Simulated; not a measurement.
# Charge state −1 of Pb_Ga in GaN (F-43m), part 2 of 2

Wanted: the geometry of Pb_Ga at charge −1 in GaN (F-43m), and the states that it brings. We take a cell of 54 host atoms with 1 Ga taken out and 1 Pb put in.

Plane-wave PAW DFT, r2SCAN; relaxation and single points of a defect supercell at fixed charge in a uniform background.

So far: The structure; Relaxing the atoms, r2SCAN.

## Step 3: Levels and charges at this geometry

Level of this step: plane-wave PAW DFT, r2SCAN; single point of a charged defect supercell on the structure relaxed with r2SCAN; PAW set soft_1.

This run also reports how far each state near the gap is spread.

File qm1.point/input.yaml:

```yaml
crystal:
  checkpoint: "../qm1.relax.run"
  host: checkpoint
total_charge: -1
basis:
  ecutwfc: 500
  xc_grid: 2
hamiltonian:
  xc: r2scan
  pseudopotentials: { kind: paw, paw: { folder: soft_1 } }
kpoints:
  mp_grid: { grid: [2, 2, 2], shift: [0.5, 0.5, 0.5] }
scf:
  occupations: { method: fixed }
  max_iter: 100
output:
  forces: true
  eigenvalues: true
  charged_corrections:
    epsilon: 6.0
    static_epsilon: 10.56
    defect_position: [0.333333, 0.666667, 0.666667]
  eigenstates: { localisation: true }
  populations: true
  band_densities: [{ bands: [v1, v1] }, { bands: [c1, c1] }]
  write_density: true
  write_potential: true
  volumetric_format: npy
  elf: true
checkpoint:
  read: "../qm1.relax.run"
  write: "../qm1.point.run"
  compress: false
  write_wavefunctions: false
  write_every: 100000
```

Run with:

```console
$ dft run input.yaml --threads 4 --pin off --max-ram 15073MiB --backend cpu --events-out ev --progress --plain --runs-dir out
```

Numbers of over 12 decimals in the logs are rounded to 6 here.

The log of the run:

```text
[...]
crystal.checkpoint: the structure is that of <dir>, a `relax` run, at its step 6: its result, under r2scan at a charge of -1 e; 54 atoms read, 0 with a starting moment; crystal.structure_sha256 for this input is
[...]
Crystal: 54 atoms, lattice volume = 614.353 Å³
Basis set: ecut = 500 eV, 15593 PW (Γ), exchange–correlation on 144×144×144 points (8 copies of the dense FFT grid, shifted against one another)
Bands: 298, of which v1, the nominal top of the filled ones, is band 244 counted from 1 (243 counted from 0)
Symmetry: 1 space group operations
[...]
k-points: 4 of 8 (time reversal used)
[...]
Stability of the state it starts from, as read at its close in the unpolarized treatment: not read negative (Ritz values of 1 − χ₀K, real part plus size of imaginary part, from 1.1 to 2.1, by its mixing steps under no symmetry)
[...]
SCF iter   1: F=—  HF=-120877.286519 eV  |F-HF|=—  |Δ(HF+E_count)|=         —  Δρ=1.39e-6  dr2=1.02e-8  dr2_τ=2.27e-9  ethr=6.60e-12  ⟨swp⟩=3.0  Hψ=2939  notcnv=0
[...]
SCF iter   2: F=-120877.286519 eV  HF=-120877.286519 eV  |F-HF|=2.44e-9  |Δ(HF+E_count)|=   4.28e-9  Δρ=8.98e-7  dr2=4.59e-9  dr2_τ=1.19e-10  ethr=2.09e-12  ⟨swp⟩=6.8  Hψ=6010  notcnv=0
SCF 1 converged in 2 iterations: F = -120877.286519 eV  dr2 = 4.59e-9
[...]
SCF converged after 2 iterations
Free energy (F): -120877.286519 eV
[...]
Internal energy: -120877.286519 eV  (E = F + TS)
E sigma→0 (E₀):  -120877.286519 eV
Fermi energy:    12.500222 eV
[...]
--- Forces (eV/Å), atoms counted from 1 ---
  atom   1  Ga    -0.00016982    -0.00032516    -0.00079889
  atom   2  N     -0.00010542     0.00027064    -0.00024721
  [... 10 atoms left out ...]
  atom  13  Ga     0.00174297     0.00013120     0.00016760
  [... 4 atoms left out ...]
  atom  18  N     -0.00891132    -0.00152416    -0.00437556
  [... 6 atoms left out ...]
  atom  25  Ga     0.00039491     0.00215122    -0.00009277
  [... 4 atoms left out ...]
  atom  30  N     -0.00093955    -0.00976443    -0.00054996
  atom  31  Ga     0.00052049     0.00120946    -0.00031338
  [... 2 atoms left out ...]
  atom  34  N     -0.00411593    -0.00275312    -0.00897296
  atom  35  Pb     0.00066417     0.00062355     0.00093644
  atom  36  N      0.00529753     0.00664274     0.00532978
  [... 10 atoms left out ...]
  atom  47  Ga    -0.00022005     0.00219722     0.00075941
  [... 5 atoms left out ...]
  atom  53  Ga     0.00026599     0.00088914     0.00118936
  [... 1 atom left out ...]
  max |Σ_I F_I| component: 5.31e-3 eV/Å
--- Charged-cell corrections in eV (Makov–Payne, q = -1.000 e, ε = 6.000 of the electrons, 10.560 with the ions) ---
[...]
E_corr1          = +0.407697  (monopole, q²α_M/2εL)
  F Makov-Payne    = n/a  (the rows are of the electrons' constant alone; dft place-levels tells what screens the charge)
[...]
--- Band table (eV) ---
[...]
[... further k-points left out ...]
--- Löwdin populations: 54 sites ---
  site symbol       q [e]
     0     Ga     12.1782
     1      N      5.8148
  [... 10 atoms left out ...]
    12     Ga     12.1930
  [... 4 atoms left out ...]
    17      N      5.8632
  [... 6 atoms left out ...]
    24     Ga     12.1931
  [... 4 atoms left out ...]
    29      N      5.8633
    30     Ga     12.1926
  [... 2 atoms left out ...]
    33      N      5.8632
    34     Pb     13.0582
    35      N      5.8634
  [... 10 atoms left out ...]
    46     Ga     12.1931
  [... 5 atoms left out ...]
    52     Ga     12.1926
  [... 1 atom left out ...]
  spilling = 0.001852 (of n_electrons = 488.000000)
--- Band densities, each state counted as filled ---
  window                                       electrons  max residual (eV)  cut levels
  bands: [v1, v1]                               2.000000             3.5e-9           0
  bands: [c1, c1]                               2.000000             1.6e-5           0
```

Wall time 59 s (4 threads of Arm Neoverse V1, shared host); peak memory 4.3 GiB.

From eigenstates.tsv, first k-point; energies on the run's zero. The participation number counts the atoms that a state is spread over, of 54; bands count from 0.

| spin | band | energy (eV) | occupation | participation | largest share on | share |
| --- | --- | --- | --- | --- | --- | --- |
| both | 238 | 9.159 | 2.00 | 11.6 | N36 | 0.23 |
| both | 239 | 9.330 | 2.00 | 28.9 | N34 | 0.07 |
| both | 240 | 9.331 | 2.00 | 28.8 | N30 | 0.08 |
| both | 241 | 9.827 | 2.00 | 18.4 | N34 | 0.12 |
| both | 242 | 9.827 | 2.00 | 18.3 | N30 | 0.14 |
| both | 243 | 12.062 | 2.00 | 13.2 | Pb35 | 0.14 |
| both | 244 | 12.957 | 0.00 | 35.0 | Pb35 | 0.08 |
| both | 245 | 14.109 | 0.00 | 43.7 | Pb35 | 0.06 |
| both | 246 | 14.264 | 0.00 | 43.2 | Pb35 | 0.07 |
| both | 247 | 14.265 | 0.00 | 43.2 | Pb35 | 0.07 |
| both | 248 | 14.451 | 0.00 | 47.9 | N10 | 0.03 |

Under r2SCAN at the first k-point of a 2×2×2 shifted mesh, the highest filled state is spread over 13 of 54 atoms, and the lowest empty one, 0.89 eV above it, is spread over 35 of 54 atoms.

Valence electrons by atom (Löwdin), nearest atoms first, with the excess over far atoms of the same element, which can also hold differences between inequivalent host sites (the log counts sites from 0):

| atom | distance from the centre (Å) | electrons | excess |
| --- | --- | --- | --- |
| Pb35 | 0.00 | 13.058 | - |
| N36 | 2.27 | 5.863 | 0.045 |
| N30 | 2.27 | 5.863 | 0.045 |
| N18 | 2.27 | 5.863 | 0.045 |
| N34 | 2.27 | 5.863 | 0.045 |
| Ga31 | 3.21 | 12.193 | 0.016 |
| Ga53 | 3.21 | 12.193 | 0.016 |
| Ga25 | 3.21 | 12.193 | 0.017 |

Smooth density of the highest filled band in the ac plane at fractional y = 0.667, through the centre, with atoms of Ga and Pb within 0.45 Å of it.

Ten even steps from '0' (-0.17 Å⁻³) to '9' (0.08 Å⁻³), each cell a mean:
```
666666666666666666666666676
666667766666777666666666777
666667776666777766666666777
677767777677777776666666777
778877898778877776676676677
677877899877877676677776667
667777885787777666666666666
766667871068766666766666667
766667896149977666766666666
666677799889987766666666666
666667777877877776666666666
666666777667677776666666666
666666666678876666666666666
666666666678887666666666666
666666666667777666666666666
666666667766666666766666666
666666666767777776666666666
666666666666777777666666666
666666666666667776666666666
666666666667766666677666666
666666666666766666667666666
666666666667766666666776666
666666666667766666666676666
766666667766666666666666666
```
Columns run along a (9.5 Å), rows up along c (9.5 Å). Atoms in or near the plane, at fractional coordinates: Ga at (0.00, 0.00), Ga at (0.00, 0.33), Ga at (0.00, 0.67), Ga at (0.33, 0.00), Ga at (0.33, 0.33), Pb at (0.33, 0.67), Ga at (0.67, 0.00), Ga at (0.67, 0.33), Ga at (0.67, 0.67).

Smooth density of the lowest empty band in the ac plane at fractional y = 0.667, through the centre, with atoms of Ga and Pb within 0.45 Å of it.

Values in units of 1e-2 Å⁻³, 13 rows by 16 columns, each cell a mean:
```
 0.1  0.5  0.7  0.6  0.5  0.1  0.1  0.1  0.1  0.2  0.1  0.1  0.3  0.2  0.2  0.2
 0.2  0.2  0.5  0.8  0.7  0.3  0.2  0.2  0.2  0.1  0.1  0.1  0.1  0.2  0.2  0.3
 0.3  0.5  0.2  0.6  1.2  0.5  0.2  0.6  0.3  0.1  0.1  0.1  0.2  0.1  0.1  0.2
 0.1  0.2  0.1  0.6  0.8  0.1  0.6  0.2  0.2  0.1  0.2  0.1  0.1  0.1  0.1  0.1
 0.0  0.3  0.3  0.5  1.0 -1.3  0.7  0.9  0.4  0.4  0.1  0.1  0.2  0.1  0.2  0.1
 0.2  0.3  0.4  0.4  0.6  0.9  0.9  1.0  0.8  0.7  0.5  0.2  0.2  0.3  0.3  0.2
 0.1  0.4  0.2  0.3  0.4  0.2  0.1  0.2  0.4  0.7  0.5  0.1  0.5  0.2  0.3  0.2
 0.2  0.4  0.4  0.2  0.4  0.2  0.2  0.5  0.2  0.4  0.4  0.2  0.6  0.5  0.1  0.3
-0.5  0.2  0.1  0.2  0.2 -0.1  0.1  0.2  0.3  0.2  0.0  0.2  0.2  0.1  0.2  0.0
 0.2  0.3  0.3  0.3  0.3  0.1  0.1  0.1  0.2  0.2  0.2  0.1  0.2  0.2  0.3  0.3
 0.1  0.4  0.2  0.2  0.2  0.1  0.1  0.1  0.1  0.2  0.1  0.1  0.1  0.1  0.2  0.2
 0.2  0.7  0.6  0.2  0.3  0.1  0.1  0.2  0.1  0.3  0.3  0.1  0.3  0.1  0.1  0.2
 0.1  0.2  0.2  0.2  0.3  0.0  0.1  0.1  0.1  0.2 -0.3  0.1  0.1  0.1  0.1  0.1
```
Columns run along a (9.5 Å), rows up along c (9.5 Å). Atoms in or near the plane, at fractional coordinates: Ga at (0.00, 0.00), Ga at (0.00, 0.33), Ga at (0.00, 0.67), Ga at (0.33, 0.00), Ga at (0.33, 0.33), Pb at (0.33, 0.67), Ga at (0.67, 0.00), Ga at (0.67, 0.33), Ga at (0.67, 0.67).

ELF in the ac plane at fractional y = 0.667, through the centre, with atoms of Ga and Pb within 0.45 Å of it. It is the smooth field of the valence electrons, not physical close to the nuclei.

Ten even steps from '0' (0.01) to '9' (0.79), each cell a mean:
```
002233221001222220001232220
112210112112210012112210112
543210011344531012344320024
898621221378874113689862125
799842454258997312699995224
479852455435897322379997322
136742421233476310026997310
002332420014334210002576310
002212452004521221001233220
112211355334541112112211112
344320023333331012344320012
789862111233321013789862113
699995212367763212699995212
379997322369996322379997322
136997310137997310136997310
102576310003687310002576310
001233220001355320001233220
112210112112211112112210112
344320012343320012344320012
789862113689862013689862113
699995212699995212699995212
379997322379997322379997322
136997310026997310136997310
002576310002576310102575210
```
Columns run along a (9.5 Å), rows up along c (9.5 Å). Atoms in or near the plane, at fractional coordinates: Ga at (0.00, 0.00), Ga at (0.00, 0.33), Ga at (0.00, 0.67), Ga at (0.33, 0.00), Ga at (0.33, 0.33), Pb at (0.33, 0.67), Ga at (0.67, 0.00), Ga at (0.67, 0.33), Ga at (0.67, 0.67).

From the caveats of place-levels on the r2SCAN run of this state at a 2×2×2 shifted mesh, each cut to its opening words:

- charge −1: a band-filling correction moves a carrier to the host's band edge, which changes its energy by -0.784 eV
- charge −1: its alignment with the host at atomic sites is doubtful: the mean over the far sites moves by +0.3053 eV from their farther parts to their nearer, more than [...]

## Step 4: What came out

```
charge                                                                 : −1
total moment                                                           : none, the run has no spin polarisation
energy gained in the first finished relaxation of this state as set up : 4.53 eV, from the randomly displaced start
largest displacement from the ideal sites                              : 0.33 Å
neighbours of Pb35                                                     : N 2.27, N 2.27, N 2.27, N 2.27, Ga 3.22, Ga 3.22, Ga 3.22, Ga 3.22, Ga 3.22, Ga 3.22, Ga 3.22, Ga 3.22, Ga 3.22, Ga 3.22 Å
move of Pb35 off its site                                              : 0.00 Å
highest filled state at the first k-point                              : spread over 13 of 54 atoms
lowest empty state at the first k-point                                : 0.89 eV above it, spread over 35 of 54 atoms
```

In words: At charge −1 the cell relaxes by 4.53 eV from its start (a figure that depends in part on that start) in its first finished relaxation; after the last one (r2SCAN) atoms stand up to 0.33 Å from the ideal sites; at the first k-point the highest filled state is spread over 13 of 54 atoms and the lowest empty one lies 0.89 eV above it. place-levels (r2SCAN) holds charge −1 at 0 μB (lowest) and 2 μB (0.83 eV over the lowest), and puts (0/−1) at 2.17 eV (with band filling) (no change of the lowest state) above the valence top, with a gap of 2.17 eV. The energy fell by 4.532 eV from the randomly displaced start; against the sites as typed, N36 ends farthest off, by 0.33 Å, once the mean shift is taken out. Against a neutral run at the same places, place-levels reads the difference in charge as narrow (1.09 Å where it is widest against the cell, wide from 1.35 Å); the carrier so read can be that of either run. Under r2SCAN at a 2×2×2 shifted mesh, the place-levels run that reads this state adds a band-filling term of -0.78 eV, which it does where it finds carriers beyond a band edge of the host. Keep in mind: r2SCAN makes the gap too small and tends to spread out bound carriers; spin–orbit coupling, which can matter with heavy atoms, is left out.

[Logs are printed without paths, hosts, clocks, repeated set-up lines and the standing remarks that a program may print on its own settings, such as how far it seeks lower states.]

[Hosts, paths, dates, database ids (printed as entryN), source tags and the programs' standing remarks are cut or masked in the printed files.]

[A defect's name tells the site on which it was built; relaxed atoms can leave that site.]

[For some hosts the program warned that the k-mesh of the response run may be too coarse for force constants and the static dielectric constant; such warnings are not shown here.]
